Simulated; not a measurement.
Computed results, one entry a study. Some values are withheld and marked by numbers in brackets.

**Monolayer T-CdBr2: surface electronic structure**

The cell holds 3 atoms: 2 Br and 1 Cd. Cell: a = 3.950 Å, b = 3.950 Å, c = 18.112 Å, α = 90.0°, β = 90.0°, γ = 120.0°. It derives from CdBr2. How the cell was made: sheets cut from a layered crystal; 1 sheet.; then relaxed. Regions: L1, 1 atom (1 Br); L2, 1 atom (1 Cd); L3, 1 atom (1 Br). Vacuum lies along c.

```yaml
method: DFT, LDA, plane-wave PAW, default files, scalar-relativistic
program: unnamed code
settings_of_one_run: cutoff 420 eV, 12×12×1 k-mesh, Fermi-Dirac occupations, smearing width 0.02 eV, photon energies (21.2, 100, 1486.7, 5414.7, 8047.8) eV, gaussian fwhm 0.1 eV, lorentzian fwhm at zero 0.05 eV, lorentzian slope 0.03 eV per eV, sample temperature 300 K, light linear, emission gaussian fwhm 0.2 eV, DOS method Gaussian, spectral half width 0.08 eV, supercell matrix ([1, 0, 0], [0, 1, 0], [0, 0, 1]), primitive lattice ([3.95, 0.0, 0.0], [-1.975, 3.4208, 0.0], [0.0, 0.0, 18.111667]) Å, paw
cost: 3 runs, 25 s in all on 2 threads of Arm Neoverse V1, shared host (the runs of this entry)
notes: The program’s warnings: gradients without spin orbit and xc potential rough in thin density. Spin–orbit coupling is left out, which matters for the heavy atoms here. The affinity uses the Kohn–Sham gap, which is too small, so the true affinity is lower and the true ionisation potential usually higher.
ionisation_potential: 7.34 eV
electron_affinity_kohn_sham: [1]
```

**Question.** What are the withheld values?

[1] electron affinity (Kohn–Sham) (CdBr2): 4.07 eV. The valence top of monolayer T-CdBr2 lies 7.34 eV below the vacuum and the lowest empty level 4.07 eV.

[Logs are printed without paths, hosts, clocks, repeated set-up lines and the standing remarks that a program may print on its own settings, such as how far it seeks lower states.]

[Hosts, paths, dates, database ids (printed as entryN), source tags and the programs' standing remarks are cut or masked in the printed files.]

[Maps of the electrostatic potential energy from the program leave out the sawtooth potential of an applied field or a dipole correction, so their vacuum need not be flat; work functions include it.]
